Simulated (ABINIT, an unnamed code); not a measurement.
Two runs on AlGaN2 (P3m1).

```cif
data_structure
_symmetry_space_group_name_H-M 'P 1'
_symmetry_Int_Tables_number 1
_cell_length_a 3.1453
_cell_length_b 3.1453
_cell_length_c 5.0969
_cell_angle_alpha 90.000
_cell_angle_beta 90.000
_cell_angle_gamma 120.000
_cell_volume 43.67
loop_
_atom_site_label
_atom_site_type_symbol
_atom_site_fract_x
_atom_site_fract_y
_atom_site_fract_z
_atom_site_occupancy
Al1 Al 0.00000 0.00000 0.99926 1
Ga2 Ga 0.66667 0.33333 0.49717 1
N3 N 0.66667 0.33333 0.11180 1
N4 N 0.00000 0.00000 0.62816 1
```

The cell and positions are those that the Materials Project relaxed with its own functionals (PBE, PBE+U or r2SCAN), kept fixed.

The first (ABINIT, G0W0 on LDA, norm-conserving files, 3×3×2 mesh, 41 bands, screening to 114.3 eV, Godby-Needs plasmon pole) moved the gap on the mesh from 2.92 eV to 3.80 eV.

Q: What gap does the second give (ABINIT, G0W0 on LDA, norm-conserving files, 3×3×2 mesh, 41 bands, screening to 114.3 eV, Hybertsen-Louie plasmon pole)?

3.82 eV, that is +0.03 eV from the first. These two treatments agree here; that need not hold for other pole counts or grids.

In the G0W0 run levels were corrected at 1 k point alone, so a gap called «on the mesh» is the least over those, and an edge elsewhere would be missed.

The 3×3×2 mesh is coarse for this cell, which bears on the long-range parts of exchange and screening.

Wall times in the study that this comes from, which may hold more runs than are used here (ABINIT, LDA, AlGaN2, 4 atoms, cutoff 36 Ha), all on 1 thread of Arm Neoverse N1, shared host:

| run | k-mesh | bands | screening cutoff | frequencies | runs | wall time |
| --- | --- | --- | --- | --- | --- | --- |
| SCF | 6×6×4 | – | – | – | 1 | 89 s |
| states at fixed density | 3×3×2 | 91 | – | – | 1 | 68 s |
| screening | 3×3×2 | 41 | 4.2 Ha | plasmon pole | 1 | 17 s |
| G0W0 self-energy | 3×3×2 | 41 | 4.2 Ha | plasmon pole | 2 | 6.2 to 6.7 s each |

Each time is that of one step. Some steps read the files of earlier runs, which need not all be listed here.

[Paths, hosts, dates, memory and timing lines, banners, echoed tables and standing remarks are left out of the program output.]

[Logs are printed without paths, hosts, clocks, repeated set-up lines and the standing remarks that a program may print on its own settings, such as how far it seeks lower states.]

[Runs of the session that timed out or met a known fault of the program may be left out.]

[Hosts, paths, dates, database ids (printed as entryN), source tags and the programs' standing remarks are cut or masked in the printed files.]

[G0W0 gaps are taken among the corrected bands and points alone; a level outside them can change the order at an edge.]

[Where the unnamed code stands beside ABINIT at settings called matched, ABINIT's density can come from a denser mesh and the files from another edition; pairs whose starting gaps differed by over 0.03 eV were left out, so agreement reads better than it is.]
